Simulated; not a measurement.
## BP (F-43m): V_P-Be_B, q = 0

Wanted: the geometry of V_P-Be_B at charge 0 in BP (F-43m), and the states that it brings. We take a cell of 54 host atoms with 1 site emptied and Be put on another atom's site.

Program: an electronic-structure code. Level of theory: plane-wave PAW DFT, r2SCAN; relaxation and single points of a defect supercell. Results are calculated unless marked as measured.

### Step 1. The starting structure

The cell holds 53 atoms: 26 B, 26 P and 1 Be. Its edges and angles: a = 9.623 Å, b = 9.623 Å, c = 9.623 Å, α = 60.0°, β = 60.0°, γ = 60.0°. It derives from BP (space group F-43m). Nearest the centre at fractional (0.292, 0.625, 0.625): Be34 at 0.98 Å, P15 at 2.47 Å, P11 at 2.47 Å, P27 at 2.47 Å, B16 at 2.47 Å, B28 at 2.47 Å, B32 at 2.47 Å, B5 at 3.35 Å.

Screening for the image-charge correction: ε∞ = 9.31, ε0 = 9.42, computed on the host (DFPT, PBEsol, on the r2SCAN cell), and a cell off the functional's own equilibrium shifts the ionic part.

The cell's shortest repeat is 9.6 Å.

### Step 2. Geometry, r2SCAN

Each atom starts 0.05 Å or so off its site in a random direction: a symmetric start keeps its symmetry, and would miss off-centre moves and Jahn–Teller distortions. Forces are taken on a 2×2×2 shifted mesh.

q0.relax/input.yaml reads:

```yaml
crystal:
  lattice:
    - [0.0, 6.80455623, 6.80455623]
    - [6.80455623, 0.0, 6.80455623]
    - [6.80455623, 6.80455623, 0.0]
  atoms:
    - { symbol: B, position: [0.0, 0.0, 0.0] }
    - { symbol: P, position: [0.25, 0.25, 0.25] }
    - { symbol: B, position: [0.0, 0.0, 0.33333333] }
    - { symbol: P, position: [0.25, 0.25, 0.58333333] }
    - { symbol: B, position: [0.0, 0.0, 0.66666667] }
    - { symbol: P, position: [0.25, 0.25, 0.91666667] }
    - { symbol: B, position: [0.0, 0.33333333, 0.0] }
    - { symbol: P, position: [0.25, 0.58333333, 0.25] }
    - { symbol: B, position: [0.0, 0.33333333, 0.33333333] }
    - { symbol: B, position: [0.0, 0.33333333, 0.66666667] }
    - { symbol: P, position: [0.25, 0.58333333, 0.91666667] }
    - { symbol: B, position: [0.0, 0.66666667, 0.0] }
    - { symbol: P, position: [0.25, 0.91666667, 0.25] }
    - { symbol: B, position: [0.0, 0.66666667, 0.33333333] }
    - { symbol: P, position: [0.25, 0.91666667, 0.58333333] }
    - { symbol: B, position: [0.0, 0.66666667, 0.66666667] }
    - { symbol: P, position: [0.25, 0.91666667, 0.91666667] }
    - { symbol: B, position: [0.33333333, 0.0, 0.0] }
    - { symbol: P, position: [0.58333333, 0.25, 0.25] }
    - { symbol: B, position: [0.33333333, 0.0, 0.33333333] }
    - { symbol: P, position: [0.58333333, 0.25, 0.58333333] }
    - { symbol: B, position: [0.33333333, 0.0, 0.66666667] }
    - { symbol: P, position: [0.58333333, 0.25, 0.91666667] }
    - { symbol: B, position: [0.33333333, 0.33333333, 0.0] }
    - { symbol: P, position: [0.58333333, 0.58333333, 0.25] }
    - { symbol: B, position: [0.33333333, 0.33333333, 0.33333333] }
    - { symbol: P, position: [0.58333333, 0.58333333, 0.58333333] }
    - { symbol: B, position: [0.33333333, 0.33333333, 0.66666667] }
    - { symbol: P, position: [0.58333333, 0.58333333, 0.91666667] }
    - { symbol: B, position: [0.33333333, 0.66666667, 0.0] }
    - { symbol: P, position: [0.58333333, 0.91666667, 0.25] }
    - { symbol: B, position: [0.33333333, 0.66666667, 0.33333333] }
    - { symbol: P, position: [0.58333333, 0.91666667, 0.58333333] }
    - { symbol: Be, position: [0.33333333, 0.66666667, 0.66666667] }
    - { symbol: P, position: [0.58333333, 0.91666667, 0.91666667] }
    - { symbol: B, position: [0.66666667, 0.0, 0.0] }
    - { symbol: P, position: [0.91666667, 0.25, 0.25] }
    - { symbol: B, position: [0.66666667, 0.0, 0.33333333] }
    - { symbol: P, position: [0.91666667, 0.25, 0.58333333] }
    - { symbol: B, position: [0.66666667, 0.0, 0.66666667] }
    - { symbol: P, position: [0.91666667, 0.25, 0.91666667] }
    - { symbol: B, position: [0.66666667, 0.33333333, 0.0] }
    - { symbol: P, position: [0.91666667, 0.58333333, 0.25] }
    - { symbol: B, position: [0.66666667, 0.33333333, 0.33333333] }
    - { symbol: P, position: [0.91666667, 0.58333333, 0.58333333] }
    - { symbol: B, position: [0.66666667, 0.33333333, 0.66666667] }
    - { symbol: P, position: [0.91666667, 0.58333333, 0.91666667] }
    - { symbol: B, position: [0.66666667, 0.66666667, 0.0] }
    - { symbol: P, position: [0.91666667, 0.91666667, 0.25] }
    - { symbol: B, position: [0.66666667, 0.66666667, 0.33333333] }
    - { symbol: P, position: [0.91666667, 0.91666667, 0.58333333] }
    - { symbol: B, position: [0.66666667, 0.66666667, 0.66666667] }
    - { symbol: P, position: [0.91666667, 0.91666667, 0.91666667] }
  host:
    repeats: [3, 3, 3]
    atoms:
      - { symbol: B, position: [0.0, 0.0, 0.0] }
      - { symbol: P, position: [0.75, 0.75, 0.75] }
basis:
  ecutwfc: 500
  xc_grid: 2
hamiltonian:
  xc: r2scan
  pseudopotentials: { kind: paw, paw: { folder: soft_1 } }
kpoints:
  mp_grid: { grid: [2, 2, 2], shift: [0.5, 0.5, 0.5] }
scf:
  occupations: { method: fixed }
  max_iter: 60
output:
  forces: true
  charged_corrections:
    epsilon: 9.31
    static_epsilon: 9.42
    defect_position: [0.291667, 0.625, 0.625]
relax:
  f_tol: 0.02
  max_steps: 80
  random_displacement: { amplitude: 0.05, seed: 6923 }
checkpoint:
  write: "../q0.relax.run"
  compress: false
  write_wavefunctions: true
  write_every: 100000
```

Run with:

```
$ dft run input.yaml --threads 4 --pin off --max-ram 7536MiB --backend cpu --events-out ev --progress --plain --runs-dir out
```

Numbers of over 12 decimals in the logs are rounded to 6 here.

What it wrote:

```text
[... repeated set-up lines and file paths are left out, and long positions are rounded to six places ...]
Engine: dft, aarch64-unknown-linux-gnu
Pseudopotentials: kind: paw
Pseudopotential: B, paw, valence charge 3, recommended cutoff 500 eV (meta_gga), soft_1/B.paw
Pseudopotential: P, paw, valence charge 5, recommended cutoff 500 eV (meta_gga), soft_1/P.paw
Pseudopotential: Be, paw, valence charge 2, recommended cutoff 500 eV (meta_gga), soft_1/Be.paw
Functional definition: r2SCAN
  parameter k0 = 0.174
  parameter k1 = 0.065
  parameter a1 = 4.9479
  exchange = r2scan_x(k0 = k0, k1 = k1, a1 = a1)
  correlation = r2scan_c
Crystal: 53 atoms, lattice volume = 630.129 Å³
Basis set: ecut = 500 eV, 16049 PW (Γ), exchange–correlation on 144×144×144 points (8 copies of the dense FFT grid, shifted against one another)
Bands: 158, of which v1, the nominal top of the filled ones, is band 105 counted from 1 (104 counted from 0)
Symmetry: 1 space group operations
k-points: 4 of 8 (time reversal used)
Non-local potential: B, projectors of the file, l = 0: 2, l = 1: 2, l = 2: 1
Non-local potential: P, projectors of the file, l = 0: 2, l = 1: 2, l = 2: 1
Non-local potential: Be, projectors of the file, l = 0: 2, l = 1: 2, l = 2: 1
PAW form: soft (Blöchl's): semilocal exchange-correlation on the pseudo side does not see the compensation charge
PAW frozen core: B, regenerated for the run's functional (the file was generated under x = pbe(κ = 0.804, μ = 0.219515), c = pbe(β = 0.066725))
PAW frozen core: P, regenerated for the run's functional (the file was generated under x = pbe(κ = 0.804, μ = 0.219515), c = pbe(β = 0.066725))
PAW frozen core: Be, regenerated for the run's functional (the file was generated under x = pbe(κ = 0.804, μ = 0.219515), c = pbe(β = 0.066725))
PAW one-centre angular grid: B, 302 points (default); XC on 223 of its mesh's 2233 points in the sphere
PAW one-centre angular grid: P, 302 points (default); XC on 160 Gauss nodes
PAW one-centre angular grid: Be, 302 points (default); XC on 224 Gauss nodes
Initial density: superposition of atomic densities (chi_scale 0.1, normalization cell, long waves kept (reshape's long-wave potential 0.06 eV rms))
Initial wavefunctions: pseudopotential atomic-orbital guess
Functional: x = r2scan, c = r2scan; τ floored in thin density (d = 2e-4 eV/Å³)
SCF iter   1: F=—  HF=-23930.838588 eV  |F-HF|=—  |Δ(HF+E_count)|=         —  Δρ=8.42e-2  dr2=4.81e1  dr2_τ=5.33e0  ethr=3.10e-3  ⟨swp⟩=5.0  Hψ=2382  notcnv=0  defer=201
preconditioner: auto → Resta (q_TF=auto, 2.272 Å⁻¹)  ε∞=4.5  [insulator: Δε(μ)=1.298 eV  Ē_g=11.537 eV  n_scr=136 (ndim 8)  ℏωp=21.4 eV  f_vac=0.000  ε∞_Penn≈4.5]
SCF iter   2: F=—  HF=-23922.256852 eV  |F-HF|=—  |Δ(HF+E_count)|=    8.58e0  Δρ=4.23e-2  dr2=1.08e1  dr2_τ=2.19e-1  ethr=3.10e-3  ⟨swp⟩=2.0  Hψ=1103  notcnv=0  defer=204
SCF iter   3: F=—  HF=-23921.171100 eV  |F-HF|=—  |Δ(HF+E_count)|=    1.09e0  Δρ=7.88e-3  dr2=4.30e-1  dr2_τ=1.78e-2  ethr=3.10e-3  ⟨swp⟩=2.2  Hψ=754  notcnv=0  defer=202
SCF iter   4: F=—  HF=-23921.202681 eV  |F-HF|=—  |Δ(HF+E_count)|=   3.16e-2  Δρ=1.49e-3  dr2=1.20e-2  dr2_τ=6.84e-4  ethr=2.05e-4  ⟨swp⟩=3.2  Hψ=796  notcnv=0  defer=204
SCF iter   5: F=—  HF=-23921.208192 eV  |F-HF|=—  |Δ(HF+E_count)|=   5.51e-3  Δρ=4.32e-4  dr2=2.44e-3  dr2_τ=1.06e-4  ethr=5.70e-6  ⟨swp⟩=3.0  Hψ=851  notcnv=0  defer=204
SCF iter   6: F=—  HF=-23921.207907 eV  |F-HF|=—  |Δ(HF+E_count)|=   2.85e-4  Δρ=1.05e-4  dr2=1.20e-4  dr2_τ=5.73e-6  ethr=1.16e-6  ⟨swp⟩=2.2  Hψ=867  notcnv=0  defer=204
SCF iter   7: F=-23921.207910 eV  HF=-23921.207910 eV  |F-HF|=5.08e-8  |Δ(HF+E_count)|=   2.73e-6  Δρ=2.43e-5  dr2=3.75e-6  dr2_τ=1.95e-7  ethr=4.76e-9  ⟨swp⟩=4.0  Hψ=2432  notcnv=0
SCF 1 converged in 7 iterations: F = -23921.207910 eV  dr2 = 3.75e-6
  greatest PAW one-centre occupation: 0.769 electrons in one spin orbital (limit 2), on the P atom at site 26 (counted from 0), in its partial waves of l = 0
relax step   1: F+E_penalty+E_count = -23921.20791024 eV  Δ(F+E_penalty+E_count) = +0.000e0 eV  max|allowed force component| = 1.965e0 eV/Å  Δτ_max = 0.0000 Å  (7 SCF iters, dr2 threshold 1.00e-5 eV, accepted)
[... the SCF cycles and remarks between the steps are left out from here to the last step ...]
relax step   2: F+E_penalty+E_count = -23922.60749521 eV  Δ(F+E_penalty+E_count) = -1.400e0 eV  max|allowed force component| = 9.008e-1 eV/Å  Δτ_max = 0.1000 Å  (5 SCF iters, dr2 threshold 1.00e-4 eV, accepted)
relax step   3: F+E_penalty+E_count = -23922.96159708 eV  Δ(F+E_penalty+E_count) = -3.541e-1 eV  max|allowed force component| = 8.666e-2 eV/Å  Δτ_max = 0.1717 Å  (5 SCF iters, dr2 threshold 5.07e-5 eV, accepted)
relax step   4: F+E_penalty+E_count = -23922.96710225 eV  Δ(F+E_penalty+E_count) = -5.505e-3 eV  max|allowed force component| = 3.401e-2 eV/Å  Δτ_max = 0.0326 Å  (6 SCF iters, dr2 threshold 4.69e-7 eV, accepted)
SCF iter   1: F=—  HF=-23922.967815 eV  |F-HF|=—  |Δ(HF+E_count)|=         —  Δρ=2.26e-4  dr2=3.81e-4  dr2_τ=8.12e-5  ethr=2.21e-6  ⟨swp⟩=5.0  Hψ=1276  notcnv=0  defer=204
SCF iter   2: F=—  HF=-23922.967821 eV  |F-HF|=—  |Δ(HF+E_count)|=   6.45e-6  Δρ=1.22e-4  dr2=8.28e-5  dr2_τ=6.65e-7  ethr=1.81e-7  ⟨swp⟩=2.0  Hψ=826  notcnv=0  defer=204
SCF iter   3: F=—  HF=-23922.967614 eV  |F-HF|=—  |Δ(HF+E_count)|=   2.07e-4  Δρ=1.99e-5  dr2=2.22e-6  dr2_τ=1.08e-7  ethr=3.94e-8  ⟨swp⟩=2.0  Hψ=695  notcnv=0  defer=204
SCF iter   4: F=—  HF=-23922.967615 eV  |F-HF|=—  |Δ(HF+E_count)|=   3.41e-7  Δρ=4.77e-6  dr2=1.70e-7  dr2_τ=7.10e-9  ethr=1.06e-9  ⟨swp⟩=2.8  Hψ=805  notcnv=0  defer=204
SCF iter   5: F=-23922.967615 eV  HF=-23922.967615 eV  |F-HF|=1.54e-8  |Δ(HF+E_count)|=   5.21e-8  Δρ=1.55e-6  dr2=3.19e-8  dr2_τ=1.45e-9  ethr=4.76e-11  ⟨swp⟩=5.0  Hψ=1997  notcnv=0
SCF 5 converged in 5 iterations: F = -23922.967615 eV  dr2 = 3.19e-8
relax step   5: F+E_penalty+E_count = -23922.96761475 eV  Δ(F+E_penalty+E_count) = -5.125e-4 eV  max|allowed force component| = 2.433e-3 eV/Å  Δτ_max = 0.0085 Å  (5 SCF iters, accepted)
NSCF: frozen V_eff on 4 k-points
the band table was solved once a step of the walk had ended and its energy, with any forces and stress, was formed, with the checks that follow a solve (3940 applications of the Hamiltonian). They found nothing against the state; [...]
iter 1 solved again at ethr=1.52e-11 eV; its pass at ethr=3.10e-3 eV (dr2=3.19e-8 eV) is discarded
SCF iter   1: F=—  HF=-23922.967615 eV  |F-HF|=—  |Δ(HF+E_count)|=         —  Δρ=1.55e-6  dr2=3.19e-8  dr2_τ=1.45e-9  ethr=1.52e-11  ⟨swp⟩=1.0  Hψ=1760  notcnv=0
SCF iter   2: F=-23922.967615 eV  HF=-23922.967615 eV  |F-HF|=1.93e-9  |Δ(HF+E_count)|=  9.68e-10  Δρ=7.61e-7  dr2=3.74e-9  dr2_τ=1.93e-10  ethr=1.52e-11  ⟨swp⟩=4.0  Hψ=1505  notcnv=0
SCF 6 converged in 2 iterations: F = -23922.967615 eV  dr2 = 3.74e-9
NSCF: frozen V_eff on 4 k-points
the band table was solved once a step of the walk had ended and its energy, with any forces and stress, was formed, with the checks that follow a solve (2481 applications of the Hamiltonian). They found nothing against the state; [...]
SCF converged after 2 iterations
Free energy (F): -23922.967615 eV
Harris-Foulkes:  -23922.967615 eV  (|F-HF|=1.93e-9)
Internal energy: -23922.967615 eV  (E = F + TS)
E sigma→0 (E₀):  -23922.967615 eV
Fermi energy:    8.597907 eV
--- Per-component energies (eV) ---
  E_band       = 435.165587
  E_kinetic    = 3148.059578
  E_local      = -1842.796795  (includes V_loc(G=0)·N_el)
  E_nonlocal   = 1017.333990
  E_hartree    = 550.022254
  E_xc         = -2653.903028
  E_vxc        = -2849.483758  (∫ρ·V_xc dr)
  E_paw        = -16846.770795  (= ΣΔE_a)
  E_vpaw       = -267.291340  (= ΣTr[D̂ρ^β])
  E_aug_tail   = 0.000007  (compensation charges beyond the density's cutoff)
  E_vtau       = 129.299681  (kinetic-family band-sum trace: ∫τ·v_τ [+ j·A + Jᵃ·Aᵃ] dr)
  E_ewald      = -7292.059403
  E_core_change = -2.853423  (= ΣΔE_core)
  E_smearing   = -0.000000  (= −TS)
  E_closure    = 0.000000  (closes the sum)
  Σ components = -23922.967615   (vs F -23922.967615, Δ=0.00e0)
--- Forces (eV/Å), atoms counted from 1 ---
  atom   1  B     -0.00021679    -0.00034304    -0.00057198
  atom   2  P     -0.00027174    -0.00003671     0.00037739
  [... 2 atoms left out ...]
  atom   5  B      0.00112929    -0.00035777    -0.00037369
  [... 5 atoms left out ...]
  atom  11  P      0.00076275     0.00069943     0.00121722
  atom  12  B      0.00099655    -0.00006883    -0.00002498
  [... 2 atoms left out ...]
  atom  15  P     -0.00013301     0.00094504    -0.00035020
  atom  16  B      0.00021590     0.00027704     0.00035255
  [... 3 atoms left out ...]
  atom  20  B      0.00000362     0.00062105     0.00144967
  [... 6 atoms left out ...]
  atom  27  P     -0.00052475    -0.00008159    -0.00073766
  atom  28  B     -0.00003228     0.00060731    -0.00200253
  [... 3 atoms left out ...]
  atom  32  B     -0.00140734    -0.00202330     0.00239421
  [... 1 atom left out ...]
  atom  34  Be     0.00054440    -0.00033257    -0.00083401
  [... 19 atoms left out ...]
  max |Σ_I F_I| component: 4.99e-3 eV/Å
--- Band table (eV) ---
  k-point 0: bands = ["-7.2083", "-6.1969", "-5.6006", "-5.6006", [... 150 left out ...] "14.8073", "15.1727", "15.4582", "15.4582"]
  k-point 1: bands = ["-6.8887", "-6.5121", "-6.2005", "-5.9150", [... 150 left out ...] "15.1968", "15.2421", "15.2859", "15.3054"]
  [... further k-points left out ...]
--- Relaxed structure (5 steps of the walk, 5 accepted, 0 SCFs on fresh bases) ---
  F+E_penalty+E_count = -23922.96761475 eV   max|allowed force component| = 2.433e-3 eV/Å
  atoms:
    - { symbol: B, position: [-0.000534, 0.000908, 0.000674] }
    - { symbol: P, position: [0.249951, 0.250932, 0.250696] }
    [... 2 atoms left out ...]
    - { symbol: B, position: [-0.001388, 0.004037, 0.666765] }
    [... 5 atoms left out ...]
    - { symbol: P, position: [0.245908, 0.580629, 0.920418] }
    - { symbol: B, position: [-0.001391, 0.666997, 0.003799] }
    [... 2 atoms left out ...]
    - { symbol: P, position: [0.245910, 0.920680, 0.580388] }
    - { symbol: B, position: [-0.015276, 0.673233, 0.672999] }
    [... 3 atoms left out ...]
    - { symbol: B, position: [0.332278, 0.004029, 0.333088] }
    [... 6 atoms left out ...]
    - { symbol: P, position: [0.585939, 0.580647, 0.580400] }
    - { symbol: B, position: [0.338513, 0.319513, 0.672955] }
    [... 3 atoms left out ...]
    - { symbol: B, position: [0.338481, 0.673160, 0.319364] }
    [... 1 atom left out ...]
    - { symbol: Be, position: [0.323121, 0.657856, 0.657585] }
    [... 19 atoms left out ...]
```

Run time: 2.6 min. Hardware: 4 threads of Arm Neoverse V1, shared host; peak memory 2.9 GiB; 10 min of CPU time.

Step by step:

```
step  energy less that of the first step (eV)  largest force component (eV/Å)
   1                                   0.0000                          1.9648
   2                                  -1.3996                          0.9008
   3                                  -1.7537                          0.0867
   4                                  -1.7592                          0.0340
   5                                  -1.7597                          0.0024
```

The atoms that moved most (Å, from the sites as typed, ahead of the random displacement, the mean shift of all atoms taken out):

```
atom      dx      dy      dz  length
Be34  -0.130  -0.130  -0.130   0.225
 B16   0.080  -0.060  -0.060   0.116
 B28  -0.059   0.079  -0.059   0.115
 B32  -0.059  -0.059   0.079   0.115
 P15  -0.001  -0.047  -0.001   0.047
 P11  -0.001  -0.001  -0.047   0.047
 P27  -0.046  -0.001  -0.001   0.046
  P4   0.021  -0.003   0.021   0.029
```

The largest force component ends at 0.0024 eV/Å, within the tolerance of 0.02 eV/Å. The energy fell by 1.76 eV, counted from the randomly displaced start.

The atoms nearest to the centre after the run:

```
atom  distance (Å)
Be34         0.761
 P27         2.479
 P11         2.486
 P15         2.488
 B28         2.566
 B32         2.567
 B16         2.575
 P21         3.331
 P25         3.332
  P6         3.337
 P13         3.339
 P47         3.343
 P51         3.344
 B46         3.373
 B50         3.374
 B24         3.379
```

[end of part 1 of 2]

[Logs are printed without paths, hosts, clocks, repeated set-up lines and the standing remarks that a program may print on its own settings, such as how far it seeks lower states.]

[Hosts, paths, dates, database ids (printed as entryN), source tags and the programs' standing remarks are cut or masked in the printed files.]

[A defect's name tells the site on which it was built; relaxed atoms can leave that site.]

[For some hosts the program warned that the k-mesh of the response run may be too coarse for force constants and the static dielectric constant; such warnings are not shown here.]
